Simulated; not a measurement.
# The ZnSe/CdSe superlattice along [001]: levels across the interface, part 2 of 2

How do the two sides of the ZnSe/CdSe superlattice along [001] line up? Spin–orbit coupling is left out of the bands throughout.

DFT, LDA, plane-wave PAW, default files, scalar-relativistic.

So far: The structure; Relaxation; Bands by layer.

## 3. Bands by layer (continued)

Sums over each group's atoms; a table of it gives point samples, which can step over narrow peaks. Table of DOS of the group by E, zero at the valence-band maximum; 7 of 14 lines; values in states/eV:

| E (eV) | other atoms: Se 4p | other atoms: Zn 3d | other atoms: Cd 4d | other atoms: Se 4s | ZnSe middle: Zn 3d | CdSe middle: Cd 4d | ZnSe middle: Se 4p |
| --- | --- | --- | --- | --- | --- | --- | --- |
| -14 | 0 | 0 | 0 | 0 | 0 | 0 | 0 |
| -13 | 0.0265 | 0.0405 | 0.0419 | 3.52 | 0.0163 | 0.00701 | 0.00960 |
| -12 | 8.5e-5 | 0.00125 | 5.0e-4 | 0.0269 | 5.4e-4 | 3.8e-5 | 8.5e-6 |
| -11 | 0 | 0 | 0 | 0 | 0 | 0 | 0 |
| -10 | 0 | 0 | 0 | 0 | 0 | 0 | 0 |
| -9 | 0 | 0 | 0 | 0 | 0 | 0 | 0 |
| -8 | 1.96 | 0.102 | 41.0 | 0.0666 | 0.00183 | 13.7 | 9.9e-5 |
| -7 | 0.377 | 4.88 | 0.0881 | 0.00699 | 2.06 | 0.0450 | 0.176 |
| -6 | 0.00929 | 0.580 | 0.00527 | 0.0203 | 0.281 | 2.2e-4 | 8.2e-4 |
| -5 | 3.46 | 0.368 | 0.0534 | 0.126 | 0.139 | 0.00320 | 1.18 |
| -4 | 2.78 | 0.210 | 0.147 | 0.264 | 0.0627 | 0.0525 | 0.314 |
| -3 | 4.73 | 0.229 | 0.118 | 0.153 | 0.0876 | 0.0342 | 1.33 |
| -2 | 9.47 | 0.255 | 0.269 | 0.109 | 0.0820 | 0.0937 | 1.49 |
| -1 | 8.84 | 0.231 | 0.311 | 0.0308 | 0.0737 | 0.103 | 1.21 |
| 0 | 0.408 | 0.0147 | 0.0141 | 0.00124 | 0.00514 | 0.00459 | 0.0772 |
| 1 | 0.0169 | 3.3e-4 | 3.7e-4 | 0.00966 | 9.7e-5 | 1.2e-4 | 0.00238 |
| 2 | 0.279 | 0.00248 | 0.00249 | 0.117 | 7.9e-4 | 9.6e-4 | 0.0377 |
| 3 | 1.13 | 0.0105 | 0.00704 | 0.234 | 0.00365 | 0.00193 | 0.235 |
| 4 | 1.17 | 0.00814 | 0.00924 | 0.0776 | 0.00279 | 0.00311 | 0.159 |
| 5 | 0.822 | 0.00642 | 0.00754 | 0.0237 | 0.00213 | 0.00253 | 0.132 |

This run's widths, added to any smearing of the DOS itself: Gaussian 0.3 eV, Lorentzian 0.1 eV plus 0.08 an eV of depth. Intensity against binding energy, zero at the valence-band maximum; values in % of the maximum within 13 eV:

| binding energy (eV) | 21.2 eV | 40.8 eV | 100 eV | 1486.7 eV | 8047.8 eV |
| --- | --- | --- | --- | --- | --- |
| -1 | 1.71 | 0.337 | 0.308 | 0.591 | 0.962 |
| 0 | 10.8 | 0.856 | 0.652 | 2.13 | 3.87 |
| 1 | 86.4 | 4.61 | 2.76 | 14.2 | 27.7 |
| 2 | 93.0 | 4.86 | 3.23 | 15.6 | 32.0 |
| 3 | 48.6 | 3.21 | 2.89 | 9.47 | 21.0 |
| 4 | 34.1 | 3.49 | 3.89 | 9.18 | 24.5 |
| 5 | 29.0 | 4.50 | 7.24 | 9.98 | 20.0 |
| 6 | 16.5 | 12.8 | 38.4 | 22.5 | 13.3 |
| 7 | 30.9 | 36.0 | 55.5 | 48.7 | 32.1 |
| 8 | 48.1 | 91.4 | 20.9 | 91.2 | 75.2 |
| 9 | 7.32 | 12.7 | 4.21 | 13.3 | 13.0 |
| 10 | 2.43 | 3.89 | 1.84 | 4.76 | 8.20 |
| 11 | 1.26 | 2.08 | 1.40 | 3.87 | 14.2 |
| 12 | - | 2.33 | 2.76 | 9.67 | 57.1 |
| 13 | - | 2.23 | 3.18 | 11.7 | 73.8 |
| 14 | - | 0.835 | 0.936 | 3.06 | 17.2 |
| 15 | - | 0.490 | 0.459 | 1.31 | 6.30 |

Maxima picked by a test of local sharpness, so broad peaks and shoulders can be missing; peaks within 0.45 eV of a curve's cut are left out. Valence peaks, by row:

| photon energy (eV) | binding energy (eV) | height (% of the maximum within 13 eV) | main shell | its share (%) |
| --- | --- | --- | --- | --- |
| 21.2 | 7.84 | 52.14 | Cd 4d | 81.11 |
| 21.2 | 6.64 | 38.02 | Zn 3d | 55.32 |
| 21.2 | 4.39 | 43.8 | Se 4p | 95.76 |
| 21.2 | 1.59 | 100 | Se 4p | 98.52 |
| 40.8 | 7.84 | 100 | Cd 4d | 98.16 |
| 100 | 12.54 | 4.28 | Se 4s | 73.53 |
| 100 | 6.54 | 100 | Zn 3d | 97.97 |
| 1487 | 12.54 | 15.88 | Se 4s | 84.1 |
| 1487 | 7.84 | 100 | Cd 4d | 94.79 |
| 1487 | 6.64 | 55.63 | Zn 3d | 73.72 |
| 1487 | 4.39 | 11.55 | Se 4p | 49.68 |
| 1487 | 1.59 | 16.42 | Se 4p | 82.11 |
| 8048 | 12.59 | 100 | Se 4s | 95.28 |
| 8048 | 7.84 | 82.4 | Cd 4d | 90.41 |
| 8048 | 4.34 | 31.08 | Se 4p | 38.38 |
| 8048 | 1.64 | 32.77 | Se 4p | 85.29 |

The planar mean, electrostatic potential oscillates, so the rows of the table below give means over windows of 1 Å about each position, cut where the curve ends. Its maxima inside the range that stand out by 2 % of the span (Å: eV): 1.2: -0.720, 3.7: -0.718, 6.1: -0.722, 8.8: -0.489, 9.5: -0.966, 11.5: -0.266, 14.6: -0.260, 15.5: -0.942, 17.5: -0.266, 19.7: -0.969, 20.4: -0.482. Its minima: 2.3: -2.23, 4.8: -2.23, 7.3: -2.23, 9.3: -1.02, 10.1: -1.73, 13.1: -1.70, 15.3: -0.985, 16.1: -1.71, 19.1: -1.72, 19.9: -1.01.

From the valence-band maximum. Planar mean, electrostatic potential against z; means over each step:

z (Å), planar mean, electrostatic potential (eV) and a bar from the least value:
```
        0      -2.12 #
        1      -1.07 #####################
        2      -1.99 ###
        3      -1.71 #########
        4      -1.32 ################
        5      -2.16 
        6      -1.05 #####################
        7      -2.01 ###
        8      -1.62 ##########
        9      -0.71 ############################
       10      -1.40 ###############
       11      -0.73 ###########################
       12      -0.59 ##############################
       13      -1.38 ###############
       14      -0.73 ###########################
       15      -0.59 ##############################
       16      -1.38 ###############
       17      -0.72 ############################
       18      -0.60 ##############################
       19      -1.40 ###############
       20      -0.80 ##########################
       21      -1.33 ################
```

Shapes are the site's partial DOS without matrix elements, which overweights lines from ligand s bands. Table of intensity by emission energy less the core level's binding energy, zero at the valence-band maximum; read off at these points; values in % of the unpolarised maximum:

| emission energy less the core level's binding energy (eV) | Zn L-alpha | Se K-beta valence | Se K-beta valence, E along x | Se K-beta valence, E along y | Se K-beta valence, E along z | Se L3-N1 |
| --- | --- | --- | --- | --- | --- | --- |
| -15.0 | 0.627 | 1.90 | 1.93 | 1.93 | 1.86 | 16.6 |
| -14.0 | 0.870 | 2.33 | 2.36 | 2.36 | 2.27 | 38.3 |
| -13.0 | 1.36 | 2.90 | 2.94 | 2.94 | 2.82 | 88.8 |
| -12.0 | 1.73 | 3.64 | 3.69 | 3.70 | 3.52 | 79.1 |
| -11.0 | 2.17 | 4.74 | 4.83 | 4.84 | 4.56 | 31.9 |
| -10.0 | 3.46 | 6.64 | 6.80 | 6.80 | 6.34 | 14.8 |
| -9.0 | 6.73 | 10.1 | 10.4 | 10.4 | 9.55 | 8.95 |
| -8.0 | 18.3 | 15.3 | 15.8 | 15.8 | 14.3 | 7.90 |
| -7.0 | 75.4 | 21.2 | 22.0 | 22.0 | 19.4 | 7.31 |
| -6.5 | 99.2 | 24.7 | 25.7 | 25.8 | 22.6 | 6.43 |
| -6.0 | 64.8 | 29.4 | 30.6 | 30.6 | 27.0 | 5.60 |
| -5.0 | 16.8 | 44.7 | 46.1 | 46.2 | 41.9 | 5.62 |
| -4.0 | 7.42 | 60.9 | 61.7 | 61.7 | 59.2 | 6.72 |
| -3.0 | 4.54 | 80.6 | 80.7 | 80.7 | 80.3 | 5.46 |
| -2.0 | 3.54 | 99.1 | 98.3 | 98.3 | 101 | 3.84 |
| -1.8 | 3.40 | 100.0 | 98.8 | 98.8 | 102 | 3.52 |
| -1.0 | 2.67 | 88.1 | 85.6 | 85.5 | 93.2 | 2.34 |
| 0.0 | 1.39 | 51.9 | 49.6 | 49.5 | 56.7 | 1.30 |
| 1.0 | 0.826 | 26.1 | 25.0 | 25.0 | 28.3 | 0.888 |

Sums over each group's atoms; left-over states aren't shared out by site. Site centres, by row:

| group | element | shell | occupied states | centre of occupied part (eV) | centre up to the window's top (eV) |
| --- | --- | --- | --- | --- | --- |
| ZnSe middle | Se | 4s | 1.896 | -11.98 | -11.29 |
| ZnSe middle | Se | 4p | 5.116 | -2.769 | -2.071 |
| ZnSe middle | Zn | 4s | 0.8065 | -6.325 | -0.9727 |
| ZnSe middle | Zn | 3d | 9.98 | -6.456 | -6.446 |
| CdSe middle | Se | 4s | 1.899 | -11.83 | -11.17 |
| CdSe middle | Se | 4p | 5.094 | -2.523 | -1.804 |
| CdSe middle | Cd | 5s | 0.8103 | -5.702 | -0.5516 |
| CdSe middle | Cd | 4d | 9.978 | -7.708 | -7.696 |
| other atoms | Zn | 4s | 2.413 | -6.347 | -0.9787 |
| other atoms | Zn | 3d | 29.94 | -6.458 | -6.448 |
| other atoms | Se | 4s | 11.39 | -11.91 | -11.23 |
| other atoms | Se | 4p | 30.63 | -2.65 | -1.937 |
| other atoms | Cd | 5s | 2.438 | -5.692 | -0.5476 |
| other atoms | Cd | 4d | 29.93 | -7.711 | -7.699 |

Window up to 5.6 eV. Shell moments, by row:

| element | shell | occupied states an atom | centre of occupied part (eV) | rms width of occupied part (eV) | centre up to the window's top (eV) | rms width up to the window's top (eV) |
| --- | --- | --- | --- | --- | --- | --- |
| Zn | 4s | 0.8048 | -6.342 | 3.622 | -0.9772 | 5.562 |
| Zn | 3d | 9.98 | -6.458 | 0.9105 | -6.448 | 0.9655 |
| Se | 4s | 1.898 | -11.91 | 2.296 | -11.23 | 3.834 |
| Se | 4p | 5.105 | -2.649 | 1.793 | -1.937 | 2.645 |
| Cd | 5s | 0.812 | -5.694 | 3.533 | -0.5486 | 5.19 |
| Cd | 5p* | 0.2094 | -2.371 | 1.691 | 3.814 | 2.255 |
| Cd | 4d | 9.978 | -7.71 | 1.136 | -7.698 | 1.194 |
| Zn | 4p* | 0.1974 | -2.306 | 1.491 | 3.855 | 2.181 |

The spectra weight each projected shell by its atomic cross section (Dirac–Hartree–Slater) and angular factor, for linear light with the analyser at 30° from the polarisation. Broadening, on top of any smearing of the DOS itself: a Gaussian of 0.3 eV and a Lorentzian of 0.1 eV plus 0.08 times the binding energy (full widths), Fermi edge at 300 K. Curves are cut 10 eV under the photon energy, above any shell that the free atom's threshold puts out of reach, or at the lower edge of the window: 11.2 eV at 21.2 eV, 15.1 eV at 40.8 eV, 15.1 eV at 100 eV, 15.1 eV at 1486.7 eV and 15.1 eV at 8047.8 eV. A star in tables and legends marks shells that hold the states left over by the projection (1.1 % of the filled ones), a stand-in for orbitals that the files don't project on. Dipole terms alone, which is rough above 3 keV; no background, satellites or final-state effects.

How the area divides among the shells (%):

| shell | 21.2 eV | 40.8 eV | 100 eV | 1486.7 eV | 8047.8 eV |
| --- | --- | --- | --- | --- | --- |
| Zn 4s | 0.0 | 0.2 | 0.3 | 0.8 | 3.2 |
| Zn 3d | 6.8 | 13.3 | 78.5 | 20.1 | 3.0 |
| Se 4s | 0.0 | 1.2 | 4.1 | 10.3 | 44.6 |
| Se 4p | 77.6 | 5.2 | 2.5 | 15.9 | 20.1 |
| Cd 5s | 0.0 | 0.1 | 0.3 | 0.7 | 4.0 |
| Cd 4d | 15.3 | 80.0 | 14.4 | 52.0 | 24.8 |

Regions along c: ZnSe middle from 2.4 to 6.3 Å, CdSe middle from 13.2 to 17.3 Å.

The largest force component on a free atom is 0.005 eV/Å, so the atoms are at rest for these settings too.

## 4. An end member: ZnSe

System of this step: ZnSe. The structure is tetragonal, space group I-4m2 (No. 119). The conventional cell has a = 4.258 Å, b = 4.258 Å, c = 4.972 Å, α = 90.00°, β = 90.00°, γ = 90.00°. Nearest to Zn lie 4 Se at 2.47 Å. Nearest to Se lie 4 Zn at 2.47 Å. Farther neighbours and most contacts between anions are not listed.

The pure end member fixes one end of the scale.

Contents of input.yaml:

```yaml
crystal:
  lattice:
    - [4.2584139752, 0.0, 0.0]
    - [0.0, 4.2584139752, 0.0]
    - [0.0, 0.0, 4.9722533626]
  atoms:
    - { symbol: Zn, position: [0.0, 0.0, 0.0] }
    - { symbol: Se, position: [0.5, 0.0, 0.25] }
    - { symbol: Zn, position: [0.5, 0.5, 0.5] }
    - { symbol: Se, position: [0.0, 0.5, 0.75] }
kpoints:
  mp_grid: { grid: [8, 8, 6] }
scf:
  occupations: { method: fermi_dirac, width: 0.02 }
  n_extra_bands: 8
hamiltonian:
  xc: lda
  pseudopotentials: { kind: paw }
output:
  forces: true
  stress: true
  write_potential: true
  volumetric_format: []
  dos:
    projected: true
    de: 0.05
    e_range: [-30, 12]
    nscf_kmesh: { grid: [10, 10, 10] }
```

Started as:

```sh
$ dft run input.yaml --threads 3 --pin off --max-ram 8192MiB --backend cpu --events-out ev --progress --plain --runs-dir out
```

The job ended after 19 s (3 threads of Intel Xeon at 2.80GHz (Skylake/Cascade Lake), shared host; peak memory 0.52 GiB; 36 s of CPU time).

Numbers from this step:

- free energy: -17261.4475 eV
- Fermi energy: 7.195 eV
- symmetry operations: 16
- pressure: -3.613 GPa
- gap on the k-mesh: 0.6434 eV
- share of occupied states in no projected shell: 0.0108 of the occupied states in the window

This run's widths, added to any smearing of the DOS itself: Gaussian 0.35 eV, Lorentzian 0.05 eV plus 0.03 an eV of depth. Table of intensity by binding energy, zero at the valence-band maximum; values in % of the maximum within 13 eV:

| binding energy (eV) | 21.2 eV | 100 eV | 1486.7 eV | 2984.3 eV | 5414.7 eV |
| --- | --- | --- | --- | --- | --- |
| -1 | 0.408 | 0.0658 | 0.120 | 0.202 | 0.291 |
| 0 | 1.93 | 0.119 | 0.376 | 0.738 | 1.11 |
| 1 | 42.4 | 1.03 | 6.72 | 14.5 | 22.4 |
| 2 | 55.6 | 1.37 | 8.94 | 19.4 | 30.2 |
| 3 | 42.6 | 1.27 | 7.19 | 15.5 | 24.4 |
| 4 | 12.3 | 1.08 | 3.16 | 6.54 | 10.9 |
| 5 | 33.6 | 2.72 | 8.34 | 17.4 | 29.0 |
| 6 | 10.3 | 9.46 | 9.70 | 10.2 | 9.36 |
| 7 | 67.6 | 62.2 | 62.9 | 63.8 | 54.3 |
| 8 | 2.49 | 2.22 | 2.31 | 2.48 | 2.38 |
| 9 | 0.798 | 0.672 | 0.761 | 0.959 | 1.20 |
| 10 | 0.406 | 0.334 | 0.474 | 0.802 | 1.36 |
| 11 | 0.250 | 0.228 | 0.552 | 1.33 | 2.78 |
| 12 | - | 0.394 | 2.36 | 7.17 | 16.3 |
| 13 | - | 1.27 | 10.4 | 32.8 | 75.4 |
| 14 | - | 0.167 | 1.00 | 3.03 | 6.87 |
| 15 | - | 0.0766 | 0.289 | 0.804 | 1.77 |

From the valence-band maximum. Planar mean, electrostatic potential against z:

| z (Å) | planar mean, electrostatic potential (eV) |
| --- | --- |
| 0.00 | -2.39 |
| 0.14 | -2.34 |
| 0.28 | -2.27 |
| 0.55 | -2.27 |
| 0.69 | -1.96 |
| 0.83 | -1.44 |
| 0.97 | -1.05 |
| 1.10 | -0.903 |
| 1.38 | -0.903 |
| 1.52 | -1.05 |
| 1.66 | -1.44 |
| 1.80 | -1.96 |
| 1.93 | -2.27 |
| 2.21 | -2.27 |
| 2.35 | -2.34 |
| 2.49 | -2.39 |
| 2.62 | -2.34 |
| 2.90 | -2.31 |
| 3.04 | -2.27 |
| 3.18 | -1.96 |
| 3.31 | -1.44 |
| 3.45 | -1.05 |
| 3.73 | -0.870 |
| 3.87 | -0.903 |
| 4.01 | -1.05 |
| 4.14 | -1.44 |
| 4.28 | -1.96 |
| 4.56 | -2.31 |
| 4.70 | -2.27 |
| 4.83 | -2.34 |

Recipe: projected DOS times atomic cross section and asymmetry factor (linear light, 54.7° from the polarisation), occupied states only, Fermi edge at 300 K, a Lorentzian width of 0.05 eV growing by 0.03 eV per eV of binding energy, and a resolution of 0.35 eV. Curves are cut 10 eV under the photon energy, above any shell that the free atom's threshold puts out of reach, or at the lower edge of the window: 11.2 eV at 21.2 eV, 15.1 eV at 100 eV, 15.1 eV at 1486.7 eV, 15.1 eV at 2984.3 eV and 15.1 eV at 5414.7 eV. Matrix elements of the solid and inelastic losses aren't modelled, nor non-dipole terms, which matter above 3 keV.

How the area divides among the shells (%):

| shell | 21.2 eV | 100 eV | 1486.7 eV | 2984.3 eV | 5414.7 eV |
| --- | --- | --- | --- | --- | --- |
| Zn 4s | 0.1 | 0.3 | 1.9 | 3.8 | 5.8 |
| Zn 3d | 27.1 | 96.5 | 64.9 | 40.1 | 21.0 |
| Se 4s | 0.0 | 1.5 | 12.1 | 25.2 | 40.1 |
| Se 4p | 72.6 | 1.7 | 20.9 | 30.7 | 32.9 |

## 5. An end member: CdSe

System of this step: CdSe. It takes space group I-4m2 (No. 119, tetragonal). Conventional cell: a = 4.258 Å, b = 4.258 Å, c = 5.985 Å, α = 90.00°, β = 90.00°, γ = 90.00°. Nearest to Cd lie 4 Se at 2.60 Å. Se has 4 Cd at 2.60 Å nearest. Farther neighbours and most contacts between anions are not listed.

input.yaml, the sections that differ from step 4:

```yaml
crystal:
  lattice:
    - [4.2584139752, 0.0, 0.0]
    - [0.0, 4.2584139752, 0.0]
    - [0.0, 0.0, 5.985054144]
  atoms:
    - { symbol: Cd, position: [0.0, 0.0, 0.0] }
    - { symbol: Se, position: [0.5, 0.0, 0.25] }
    - { symbol: Cd, position: [0.5, 0.5, 0.5] }
    - { symbol: Se, position: [0.0, 0.5, 0.75] }
output:
  forces: true
  stress: true
  write_potential: true
  volumetric_format: []
  dos:
    projected: true
    de: 0.05
    e_range: [-30, 12]
    nscf_kmesh: { grid: [10, 10, 8] }
# kpoints, scf, hamiltonian: as in step 4
```

Elapsed: 22 s, on 3 threads; peak memory 0.57 GiB.

This step gave:

```yaml
free_energy: -27004.4747 eV
fermi_energy: 7.901 eV
pressure: -0.06688 GPa
gap_on_the_k_mesh: 0.3890 eV
share_of_occupied_states_in_no_projected_shell: 0.0111 of the occupied states in the window
```

From the valence-band maximum. The planar mean, electrostatic potential by z:

| z (Å) | planar mean, electrostatic potential (eV) |
| --- | --- |
| 0.00 | -1.63 |
| 0.27 | -1.31 |
| 0.40 | -1.04 |
| 0.67 | -0.880 |
| 0.80 | -0.886 |
| 1.06 | -0.476 |
| 1.20 | -0.322 |
| 1.46 | -0.183 |
| 1.60 | -0.198 |
| 1.86 | -0.387 |
| 2.00 | -0.590 |
| 2.26 | -0.901 |
| 2.39 | -0.856 |
| 2.66 | -1.17 |
| 2.79 | -1.44 |
| 3.06 | -1.61 |
| 3.19 | -1.44 |
| 3.46 | -0.929 |
| 3.59 | -0.856 |
| 3.86 | -0.821 |
| 3.99 | -0.590 |
| 4.26 | -0.270 |
| 4.39 | -0.198 |
| 4.66 | -0.228 |
| 4.79 | -0.322 |
| 5.05 | -0.714 |
| 5.19 | -0.886 |
| 5.45 | -0.866 |
| 5.59 | -1.04 |
| 5.85 | -1.54 |

Recipe: projected DOS times atomic cross section and asymmetry factor (linear light, 0° from the polarisation), occupied states only, Fermi edge at 300 K, a Lorentzian width of 0.2 eV growing by 0.08 eV per eV of binding energy, and a resolution of 0.45 eV. Curves are cut 10 eV under the photon energy, above any shell that the free atom's threshold puts out of reach, or at the lower edge of the window: 11.2 eV at 21.2 eV, 14.4 eV at 100 eV, 14.4 eV at 1486.7 eV, 14.4 eV at 2984.3 eV and 14.4 eV at 5950 eV. Matrix elements of the solid and inelastic losses aren't modelled, nor non-dipole terms, which matter above 3 keV.

Share of each shell in the spectrum's area (%), by photon energy:

| shell | 21.2 eV | 100 eV | 1486.7 eV | 2984.3 eV | 5950 eV |
| --- | --- | --- | --- | --- | --- |
| Cd 5s | 0.0 | 1.5 | 1.2 | 2.4 | 5.1 |
| Cd 4d | 22.2 | 81.2 | 78.3 | 67.0 | 48.1 |
| Se 4s | 0.0 | 11.5 | 8.2 | 15.3 | 29.9 |
| Se 4p | 77.6 | 5.7 | 12.3 | 15.2 | 16.7 |

Cross sections used, in Mb an electron:

| shell | 21.2 eV | 100 eV | 1486.7 eV | 2984.3 eV | 5950 eV |
| --- | --- | --- | --- | --- | --- |
| Cd 5s | 0.0084 | 0.020 | 3.6e-4 | 1.0e-4 | 2.6e-5 |
| Cd 4d | 0.96 | 0.086 | 0.0026 | 3.3e-4 | 3.2e-5 |
| Se 4s | - | 0.065 | 0.0011 | 2.8e-4 | 6.6e-5 |
| Se 4p | 2.0 | 0.027 | 6.9e-4 | 1.3e-4 | 1.9e-5 |

## 6. What came out

```yaml
valence_top_of_cdse_above_that_of_znse: -0.23 eV (mean potential over one period in the middle of each side, tied to the strained bulks)
gaps_of_the_strained_bulks: ZnSe 0.64 eV, CdSe 0.39 eV
```

What this shows: The valence top of CdSe above that of ZnSe comes to -0.23 eV. Step by step: the mean potential in the middle of the ZnSe side and of the CdSe side, each less its bulk's mean potential counted from that bulk's valence top, puts the two valence tops at +0.15 and -0.08 eV on the superlattice's scale. A full set of core levels wasn't obtained in this session. At 21.2 eV the valence spectrum has its highest listed peaks within 10.8 eV at 1.6 eV (Se 4p), 4.4 eV (Se 4p), 6.6 eV (Zn 3d) and 7.8 eV (Cd 4d). At 1486.7 eV the valence spectrum has its highest listed peaks within 13 eV at 6.6 eV (Zn 3d) and 7.8 eV (Cd 4d). The shell named is the one with most of the intensity, cross sections included, not always the one with most states there. In the main run, from 1486.7 eV towards hard X-rays the Se 4s share grows by 34 points, as its cross section falls more slowly with photon energy than those of the shells it gains on. Semilocal functionals put filled localised shells such as Zn 3d too near the top of the filled states. Spin–orbit coupling is left out, which matters for the heavy atoms here. The offset carries the semilocal error of both valence tops and lacks spin–orbit coupling, and each side is only a few planes thick. Semilocal gaps are too small as a rule.

[Logs are printed without paths, hosts, clocks, repeated set-up lines and the standing remarks that a program may print on its own settings, such as how far it seeks lower states.]

[Hosts, paths, dates, database ids (printed as entryN), source tags and the programs' standing remarks are cut or masked in the printed files.]

[Maps of the electrostatic potential energy from the program leave out the sawtooth potential of an applied field or a dipole correction, so their vacuum need not be flat; work functions include it.]
